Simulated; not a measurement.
# SiO2 (P3_121): the host for defect calculations, part 3 of 3

Aim: the runs on the perfect crystal SiO2 (P3_121) that a defect calculation needs first.

Plane-wave PAW DFT, r2SCAN; relaxation of the host's cell and atoms (the session's first sound run).

So far: Starting point; Host cell relaxation; Primitive cell on a dense mesh; Self-consistent run; Defect free supercell relaxed from its symmetric sites.

### Step 6. Defect free supercell relaxed from displaced atoms

This step: plane-wave PAW DFT, r2SCAN; relaxation of the defect-free supercell from random displacements, a test of the host's stability.

The input, pristine.rattled/input.yaml:

```yaml
crystal:
  lattice:
    - [9.8419366513, 0.0, 0.0]
    - [-4.9209683257, 8.5233671625, 0.0]
    - [0.0, 0.0, 10.8327795334]
  atoms:
    - { symbol: Si, position: [0.2655037069, 0.2655037069, 0.0] }
    - { symbol: Si, position: [0.0, 0.2344962931, 0.3333333334] }
    - { symbol: Si, position: [0.2344962931, 0.0, 0.1666666666] }
    - { symbol: O, position: [0.134503112, 0.2066161586, 0.3923057074] }
    - { symbol: O, position: [0.2933838414, 0.4278869534, 0.058972374] }
    - { symbol: O, position: [0.0721130466, 0.365496888, 0.2256390407] }
    - { symbol: O, position: [0.2066161586, 0.134503112, 0.1076942926] }
    - { symbol: O, position: [0.365496888, 0.0721130466, 0.2743609593] }
    - { symbol: O, position: [0.4278869534, 0.2933838414, 0.441027626] }
    - { symbol: Si, position: [0.2655037069, 0.2655037069, 0.5] }
    - { symbol: Si, position: [0.0, 0.2344962931, 0.8333333333] }
    - { symbol: Si, position: [0.2344962931, 0.0, 0.6666666666] }
    - { symbol: O, position: [0.134503112, 0.2066161586, 0.8923057074] }
    - { symbol: O, position: [0.2933838414, 0.4278869534, 0.558972374] }
    - { symbol: O, position: [0.0721130466, 0.365496888, 0.7256390407] }
    - { symbol: O, position: [0.2066161586, 0.134503112, 0.6076942926] }
    - { symbol: O, position: [0.365496888, 0.0721130466, 0.7743609593] }
    - { symbol: O, position: [0.4278869534, 0.2933838414, 0.941027626] }
    - { symbol: Si, position: [0.2655037069, 0.7655037069, 0.0] }
    - { symbol: Si, position: [0.0, 0.7344962931, 0.3333333334] }
    - { symbol: Si, position: [0.2344962931, 0.5, 0.1666666666] }
    - { symbol: O, position: [0.134503112, 0.7066161586, 0.3923057074] }
    - { symbol: O, position: [0.2933838414, 0.9278869534, 0.058972374] }
    - { symbol: O, position: [0.0721130466, 0.865496888, 0.2256390407] }
    - { symbol: O, position: [0.2066161586, 0.634503112, 0.1076942926] }
    - { symbol: O, position: [0.365496888, 0.5721130465, 0.2743609593] }
    - { symbol: O, position: [0.4278869534, 0.7933838414, 0.441027626] }
    - { symbol: Si, position: [0.2655037069, 0.7655037069, 0.5] }
    - { symbol: Si, position: [0.0, 0.7344962931, 0.8333333333] }
    - { symbol: Si, position: [0.2344962931, 0.5, 0.6666666666] }
    - { symbol: O, position: [0.134503112, 0.7066161586, 0.8923057074] }
    - { symbol: O, position: [0.2933838414, 0.9278869534, 0.558972374] }
    - { symbol: O, position: [0.0721130466, 0.865496888, 0.7256390407] }
    - { symbol: O, position: [0.2066161586, 0.634503112, 0.6076942926] }
    - { symbol: O, position: [0.365496888, 0.5721130465, 0.7743609593] }
    - { symbol: O, position: [0.4278869534, 0.7933838414, 0.941027626] }
    - { symbol: Si, position: [0.7655037069, 0.2655037069, 0.0] }
    - { symbol: Si, position: [0.5, 0.2344962931, 0.3333333334] }
    - { symbol: Si, position: [0.7344962931, 0.0, 0.1666666666] }
    - { symbol: O, position: [0.634503112, 0.2066161586, 0.3923057074] }
    - { symbol: O, position: [0.7933838414, 0.4278869534, 0.058972374] }
    - { symbol: O, position: [0.5721130465, 0.365496888, 0.2256390407] }
    - { symbol: O, position: [0.7066161586, 0.134503112, 0.1076942926] }
    - { symbol: O, position: [0.865496888, 0.0721130466, 0.2743609593] }
    - { symbol: O, position: [0.9278869534, 0.2933838414, 0.441027626] }
    - { symbol: Si, position: [0.7655037069, 0.2655037069, 0.5] }
    - { symbol: Si, position: [0.5, 0.2344962931, 0.8333333333] }
    - { symbol: Si, position: [0.7344962931, 0.0, 0.6666666666] }
    - { symbol: O, position: [0.634503112, 0.2066161586, 0.8923057074] }
    - { symbol: O, position: [0.7933838414, 0.4278869534, 0.558972374] }
    - { symbol: O, position: [0.5721130465, 0.365496888, 0.7256390407] }
    - { symbol: O, position: [0.7066161586, 0.134503112, 0.6076942926] }
    - { symbol: O, position: [0.865496888, 0.0721130466, 0.7743609593] }
    - { symbol: O, position: [0.9278869534, 0.2933838414, 0.941027626] }
    - { symbol: Si, position: [0.7655037069, 0.7655037069, 0.0] }
    - { symbol: Si, position: [0.5, 0.7344962931, 0.3333333334] }
    - { symbol: Si, position: [0.7344962931, 0.5, 0.1666666666] }
    - { symbol: O, position: [0.634503112, 0.7066161586, 0.3923057074] }
    - { symbol: O, position: [0.7933838414, 0.9278869534, 0.058972374] }
    - { symbol: O, position: [0.5721130465, 0.865496888, 0.2256390407] }
    - { symbol: O, position: [0.7066161586, 0.634503112, 0.1076942926] }
    - { symbol: O, position: [0.865496888, 0.5721130465, 0.2743609593] }
    - { symbol: O, position: [0.9278869534, 0.7933838414, 0.441027626] }
    - { symbol: Si, position: [0.7655037069, 0.7655037069, 0.5] }
    - { symbol: Si, position: [0.5, 0.7344962931, 0.8333333333] }
    - { symbol: Si, position: [0.7344962931, 0.5, 0.6666666666] }
    - { symbol: O, position: [0.634503112, 0.7066161586, 0.8923057074] }
    - { symbol: O, position: [0.7933838414, 0.9278869534, 0.558972374] }
    - { symbol: O, position: [0.5721130465, 0.865496888, 0.7256390407] }
    - { symbol: O, position: [0.7066161586, 0.634503112, 0.6076942926] }
    - { symbol: O, position: [0.865496888, 0.5721130465, 0.7743609593] }
    - { symbol: O, position: [0.9278869534, 0.7933838414, 0.941027626] }
basis:
  ecutwfc: 500
  xc_grid: 2
hamiltonian:
  xc: r2scan
kpoints:
  mp_grid: { grid: [1, 1, 1], shift: [0.25, 0.25, 0.25] }
scf:
  occupations: { method: fermi_dirac, width: 0.01 }
  max_iter: 80
output:
  forces: true
relax:
  f_tol: 0.01
  max_steps: 120
  random_displacement: { amplitude: 0.08, seed: 4881 }
checkpoint:
  write: "../pristine.rattled.run"
  compress: false
  write_wavefunctions: false
  write_every: 100000
```

Run with:

```bash
$ dft run input.yaml --threads 4 --pin off --max-ram 7536MiB --backend cpu --events-out ev --progress --plain --runs-dir out
```

Numbers of over 12 decimals in the logs are rounded to 6 here.

The log of the run:

```text
[...]
Crystal: 72 atoms, lattice volume = 908.723 Å³
Basis set: ecut = 500 eV, 23025 PW (Γ), exchange–correlation on 144×144×160 points (8 copies of the dense FFT grid, shifted against one another)
Bands: 264, of which v1, the nominal top of the filled ones, is band 192 counted from 1 (191 counted from 0)
Symmetry: 1 space group operations
k-points: 1
[...]
SCF iter   1: F=—  HF=-42712.078272 eV  |F-HF|=—  |Δ(HF+E_count)|=         —  Δρ=7.26e-3  dr2=4.95e-1  dr2_τ=6.52e0  ethr=1.77e-3  ⟨swp⟩=6.0  Hψ=1178  notcnv=0  defer=39
[...]
SCF iter   7: F=-42714.060074 eV  HF=-42714.060074 eV  |F-HF|=2.24e-7  |Δ(HF+E_count)|=   1.11e-6  Δρ=7.88e-6  dr2=5.51e-7  dr2_τ=4.08e-8  ethr=6.51e-10  ⟨swp⟩=3.0  Hψ=806  notcnv=0
SCF 1 converged in 7 iterations: F = -42714.060074 eV  dr2 = 5.51e-7
[...]
relax step   1: F+E_penalty+E_count = -42714.06007408 eV  Δ(F+E_penalty+E_count) = +0.000e0 eV  max|allowed force component| = 7.686e0 eV/Å  Δτ_max = 0.0000 Å  (7 SCF iters, dr2 threshold 2.50e-6 eV, accepted)
[...]
relax step   2: F+E_penalty+E_count = -42719.17781689 eV  Δ(F+E_penalty+E_count) = -5.118e0 eV  max|allowed force component| = 3.985e0 eV/Å  Δτ_max = 0.0576 Å  (6 SCF iters, dr2 threshold 1.00e-4 eV, accepted)
relax step   3: F+E_penalty+E_count = -42722.32771507 eV  Δ(F+E_penalty+E_count) = -3.150e0 eV  max|allowed force component| = 6.705e-2 eV/Å  Δτ_max = 0.0798 Å  (6 SCF iters, dr2 threshold 1.00e-4 eV, accepted)
relax step   4: F+E_penalty+E_count = -42722.33493316 eV  Δ(F+E_penalty+E_count) = -7.218e-3 eV  max|allowed force component| = 4.589e-3 eV/Å  Δτ_max = 0.0308 Å  (8 SCF iters, dr2 threshold 2.81e-7 eV, accepted)
[...]
SCF iter   2: F=-42722.334933 eV  HF=-42722.334933 eV  |F-HF|=1.56e-9  |Δ(HF+E_count)|=   3.13e-9  Δρ=8.02e-7  dr2=4.54e-9  dr2_τ=3.29e-10  ethr=3.34e-12  ⟨swp⟩=2.0  Hψ=418  notcnv=0
SCF 5 converged in 2 iterations: F = -42722.334933 eV  dr2 = 4.54e-9
relax step   5: F+E_penalty+E_count = -42722.33493316 eV  Δ(F+E_penalty+E_count) = -8.731e-10 eV  max|allowed force component| = 4.590e-3 eV/Å  Δτ_max = 0.0000 Å  (2 SCF iters, accepted)
[...]
SCF iter   2: F=-42722.334933 eV  HF=-42722.334933 eV  |F-HF|=8.15e-10  |Δ(HF+E_count)|=   1.26e-9  Δρ=4.59e-7  dr2=1.73e-9  dr2_τ=1.06e-10  ethr=1.17e-12  ⟨swp⟩=2.0  Hψ=460  notcnv=0
SCF 6 converged in 2 iterations: F = -42722.334933 eV  dr2 = 1.73e-9
SCF converged after 2 iterations
Free energy (F): -42722.334933 eV
[...]
Internal energy: -42722.334933 eV  (E = F + TS)
E sigma→0 (E₀):  -42722.334933 eV
Fermi energy:    5.732832 eV
[...]
--- Forces (eV/Å), atoms counted from 1 ---
  atom   1  Si     0.00123947     0.00136894     0.00146121
  atom   2  Si     0.00128652     0.00175313     0.00083092
  atom   3  Si     0.00204939     0.00181251    -0.00362944
  atom   4  O     -0.00105833    -0.00237651    -0.00218499
  atom   5  O      0.00193812    -0.00048934     0.00196472
  atom   6  O      0.00012574    -0.00159137     0.00057917
  atom   7  O     -0.00100213    -0.00401434     0.00115737
  atom   8  O     -0.00143147    -0.00033118    -0.00066952
  atom   9  O     -0.00063736     0.00072807    -0.00177234
  atom  10  Si    -0.00073866     0.00065172     0.00005516
  atom  11  Si    -0.00069795     0.00413840     0.00223985
  atom  12  Si     0.00101686     0.00266998    -0.00274302
  atom  13  O     -0.00294943    -0.00025329    -0.00262792
  atom  14  O      0.00178600     0.00123612    -0.00062631
  atom  15  O     -0.00015802    -0.00419690     0.00065217
  atom  16  O      0.00027613    -0.00287572     0.00282891
  atom  17  O     -0.00407909    -0.00083716     0.00117878
  atom  18  O      0.00080079     0.00294653     0.00023693
  atom  19  Si     0.00002998     0.00167819     0.00084643
  atom  20  Si     0.00185670     0.00321176     0.00166605
  atom  21  Si    -0.00065739     0.00172222    -0.00259170
  atom  22  O     -0.00049206    -0.00004574    -0.00231785
  atom  23  O      0.00294220     0.00042819    -0.00124015
  atom  24  O      0.00074865    -0.00327397     0.00183326
  atom  25  O     -0.00047176    -0.00397448     0.00141276
  atom  26  O     -0.00226573    -0.00018425    -0.00070062
  atom  27  O      0.00173051     0.00175871     0.00107383
  atom  28  Si     0.00201341     0.00243816     0.00082510
  atom  29  Si     0.00461676     0.00115286     0.00171578
  atom  30  Si    -0.00047985     0.00332337    -0.00245080
  atom  31  O     -0.00069617     0.00048037    -0.00348504
  atom  32  O      0.00079499     0.00160837     0.00032787
  atom  33  O     -0.00061986    -0.00196595     0.00097550
  atom  34  O     -0.00045811    -0.00130731     0.00305429
  atom  35  O     -0.00244486    -0.00023689    -0.00099516
  atom  36  O      0.00218008    -0.00110557     0.00096028
  atom  37  Si     0.00119977     0.00025632     0.00194469
  atom  38  Si    -0.00007202     0.00050308     0.00291533
  atom  39  Si     0.00076432     0.00131439    -0.00149546
  atom  40  O     -0.00127619     0.00094179    -0.00005211
[...]
atom  61  O      0.00065995    -0.00091061     0.00202940
  atom  62  O     -0.00332490    -0.00106659    -0.00140616
  atom  63  O     -0.00012541     0.00057945    -0.00004996
  atom  64  Si    -0.00105904    -0.00160504     0.00115575
  atom  65  Si     0.00208126     0.00103874     0.00191071
  atom  66  Si     0.00037443     0.00085777    -0.00137379
  atom  67  O      0.00044551    -0.00012824    -0.00379136
  atom  68  O      0.00243879    -0.00067087    -0.00084690
  atom  69  O     -0.00134322    -0.00388556     0.00228879
  atom  70  O      0.00075099    -0.00347648     0.00067300
  atom  71  O     -0.00350162    -0.00137610    -0.00042413
  atom  72  O      0.00033980     0.00298939    -0.00043344
  max |Σ_I F_I| component: 1.93e-3 eV/Å
--- Relaxed structure (5 steps of the walk, 5 accepted, 0 SCFs on fresh bases) ---
  F+E_penalty+E_count = -42722.33493316 eV   max|allowed force component| = 4.590e-3 eV/Å
  atoms:
    - { symbol: Si, position: [0.267321, 0.265936, 0.000720] }
    - { symbol: Si, position: [0.001885, 0.235254, 0.334038] }
    - { symbol: Si, position: [0.236068, 0.000443, 0.167480] }
    - { symbol: O, position: [0.136373, 0.207370, 0.393043] }
    - { symbol: O, position: [0.295295, 0.428498, 0.059424] }
    - { symbol: O, position: [0.073993, 0.365953, 0.226113] }
    - { symbol: O, position: [0.208542, 0.135267, 0.108687] }
    - { symbol: O, position: [0.366986, 0.072243, 0.275266] }
    - { symbol: O, position: [0.429735, 0.293716, 0.441763] }
    - { symbol: Si, position: [0.267369, 0.265907, 0.500739] }
    - { symbol: Si, position: [0.001761, 0.234766, 0.834083] }
    - { symbol: Si, position: [0.236126, 0.000193, 0.667315] }
    - { symbol: O, position: [0.136206, 0.206817, 0.893091] }
    - { symbol: O, position: [0.295510, 0.428295, 0.559896] }
    - { symbol: O, position: [0.073900, 0.365612, 0.726274] }
    - { symbol: O, position: [0.208281, 0.134704, 0.608302] }
    - { symbol: O, position: [0.367224, 0.072383, 0.774944] }
    - { symbol: O, position: [0.429587, 0.293582, 0.941678] }
    - { symbol: Si, position: [0.267212, 0.766126, 0.000677] }
    - { symbol: Si, position: [0.001531, 0.734817, 0.333977] }
    - { symbol: Si, position: [0.236454, 0.500508, 0.167249] }
    - { symbol: O, position: [0.136030, 0.706854, 0.392846] }
    - { symbol: O, position: [0.294855, 0.928432, 0.059636] }
    - { symbol: O, position: [0.073587, 0.865858, 0.226286] }
    - { symbol: O, position: [0.208833, 0.635261, 0.108456] }
    - { symbol: O, position: [0.367354, 0.572366, 0.275035] }
    - { symbol: O, position: [0.429418, 0.793633, 0.441588] }
    - { symbol: Si, position: [0.267001, 0.765633, 0.500567] }
    - { symbol: Si, position: [0.001525, 0.734728, 0.834056] }
    - { symbol: Si, position: [0.236248, 0.500308, 0.667392] }
    - { symbol: O, position: [0.135961, 0.706831, 0.893149] }
    - { symbol: O, position: [0.294929, 0.927983, 0.559638] }
    - { symbol: O, position: [0.073762, 0.865720, 0.726350] }
    - { symbol: O, position: [0.208108, 0.634537, 0.608195] }
    - { symbol: O, position: [0.367050, 0.572748, 0.775210] }
    - { symbol: O, position: [0.429649, 0.794502, 0.941456] }
    - { symbol: Si, position: [0.767249, 0.265862, 0.000579] }
    - { symbol: Si, position: [0.501700, 0.234686, 0.334043] }
    - { symbol: Si, position: [0.736315, 0.000477, 0.167467] }
    - { symbol: O, position: [0.636289, 0.206855, 0.392942] }
    - { symbol: O, position: [0.795067, 0.428196, 0.059619] }
    - { symbol: O, position: [0.573694, 0.365504, 0.226203] }
    - { symbol: O, position: [0.708299, 0.134756, 0.108213] }
    - { symbol: O, position: [0.867104, 0.072833, 0.275306] }
    - { symbol: O, position: [0.929949, 0.294469, 0.441654] }
    - { symbol: Si, position: [0.767398, 0.266177, 0.500615] }
    - { symbol: Si, position: [0.501707, 0.234794, 0.833905] }
    - { symbol: Si, position: [0.736390, 0.000583, 0.667334] }
    - { symbol: O, position: [0.636354, 0.207060, 0.892792] }
    - { symbol: O, position: [0.794879, 0.428512, 0.559410] }
    - { symbol: O, position: [0.573695, 0.365813, 0.726198] }
    - { symbol: O, position: [0.708875, 0.135374, 0.608458] }
    - { symbol: O, position: [0.867102, 0.072340, 0.775263] }
    - { symbol: O, position: [0.929723, 0.293862, 0.941695] }
    - { symbol: Si, position: [0.767089, 0.765885, 0.000790] }
    - { symbol: Si, position: [0.501749, 0.734820, 0.334019] }
    - { symbol: Si, position: [0.736020, 0.500206, 0.167280] }
    - { symbol: O, position: [0.636232, 0.707026, 0.393133] }
    - { symbol: O, position: [0.795484, 0.928333, 0.060002] }
    - { symbol: O, position: [0.573924, 0.865813, 0.226321] }
    - { symbol: O, position: [0.707990, 0.634613, 0.108307] }
    - { symbol: O, position: [0.866938, 0.572459, 0.275037] }
    - { symbol: O, position: [0.929612, 0.793779, 0.441773] }
    - { symbol: Si, position: [0.767312, 0.766071, 0.500782] }
    - { symbol: Si, position: [0.501667, 0.735250, 0.833954] }
    - { symbol: Si, position: [0.736096, 0.500456, 0.667321] }
    - { symbol: O, position: [0.636050, 0.707370, 0.893152] }
    - { symbol: O, position: [0.795363, 0.928605, 0.559591] }
    - { symbol: O, position: [0.573858, 0.865953, 0.726032] }
    - { symbol: O, position: [0.708430, 0.635246, 0.608640] }
    - { symbol: O, position: [0.867073, 0.572320, 0.775057] }
    - { symbol: O, position: [0.929345, 0.793593, 0.941697] }
```

The job ended after 64 s (4 threads of Arm Neoverse V2, shared host; peak memory 1.9 GiB).

The steps of the relaxation:

```
step  energy less that of the first step (eV)  largest force component (eV/Å)
   1                                   0.0000                          7.6856
   2                                  -5.1177                          3.9853
   3                                  -8.2676                          0.0670
   4                                  -8.2749                          0.0046
   5                                  -8.2749                          0.0046
```

The relaxation ends 115 meV an atom lower than the displaced start, with a largest force component of 0.0046 eV/Å.

### Step 7. Outcome

```yaml
primitive_cell_vectors_lengths: 4.921, 4.921, 5.416 Å
supercell_relaxed_in_its_symmetry_less_the_displaced_and_relaxed_one: 0.000 eV
energy_an_atom_at_one_point_at_less_that_on_the_dense_mesh: 0.000 eV
```

Step 6: The energy fell by 8.275 eV from the randomly displaced start; against the sites as typed, O36 ends farthest off, by 0.01 Å, once the mean shift is taken out. The displaced cell ends within 0.01 eV of the symmetric one relaxed in its symmetry, so no lower structure shows in this supercell. All at zero temperature.

[Logs are printed without paths, hosts, clocks, repeated set-up lines and the standing remarks that a program may print on its own settings, such as how far it seeks lower states.]

[Hosts, paths, dates, database ids (printed as entryN), source tags and the programs' standing remarks are cut or masked in the printed files.]

[Runs of the host that timed out are not shown.]

[For some hosts the program warned that the k-mesh of the response run may be too coarse for force constants and the static dielectric constant; such warnings are not always shown.]
